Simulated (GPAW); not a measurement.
# Calculated records

```
! title: A GW chain in GPAW: Sr2TaGaO6 (I4/m)
! method: DFT, LDA, plane waves, PAW (and 1 further level or step)
! program: GPAW 26.7.0
! settings of one run: cutoff 600 eV, GPAW PAW setups 1.2.1 data release, 4×4×4 k-mesh, nbands 573
! cost: 4 runs, 16 min in all on 4 MPI ranks of Intel Xeon Platinum 8488C (Sapphire Rapids), shared host (the runs of this entry)
! notes: The cell and positions come from the Crystallography Open Database and are kept as given unless a step says otherwise. Limits: no spin-orbit coupling. Bands and cutoff are finite, so the gap is not at the basis limit. The miss can reach some tenths of an eV and take either sign; the mesh is an error of its own.
! LDA gap: 3.94 eV, direct
! G0W0 gap on the mesh: 5.97 eV
! GW settings: 4×4×4 mesh, 262 bands, screening to 96 eV, Godby-Needs plasmon pole
! known limits: not at the basis limit; no spin-orbit coupling
CELL_PARAMETERS angstrom
-2.78769 2.78769 3.94745
2.78770 -2.78769 3.94745
2.78769 2.78769 -3.94745
ATOMIC_POSITIONS crystal
Sr 0.75000 0.25000 0.50000
Sr 0.25000 0.75000 0.50000
Ta 0.50000 0.50000 0.00000
Ga 0.00000 0.00000 0.00000
O 0.24990 0.24990 0.00000
O 0.75010 0.75010 0.00000
O 0.23270 0.26710 0.49980
O 0.26710 0.76730 0.03440
O 0.76730 0.73290 0.50020
O 0.73290 0.23270 0.96560
```

[Paths, hosts, dates, memory and timing lines, banners, echoed tables and standing remarks are left out of the program output.]

[Logs are printed without paths, hosts, clocks, repeated set-up lines and the standing remarks that a program may print on its own settings, such as how far it seeks lower states.]

[Runs of the session that timed out or met a known fault of the program may be left out.]

[Hosts, paths, dates, database ids (printed as entryN), source tags and the programs' standing remarks are cut or masked in the printed files.]
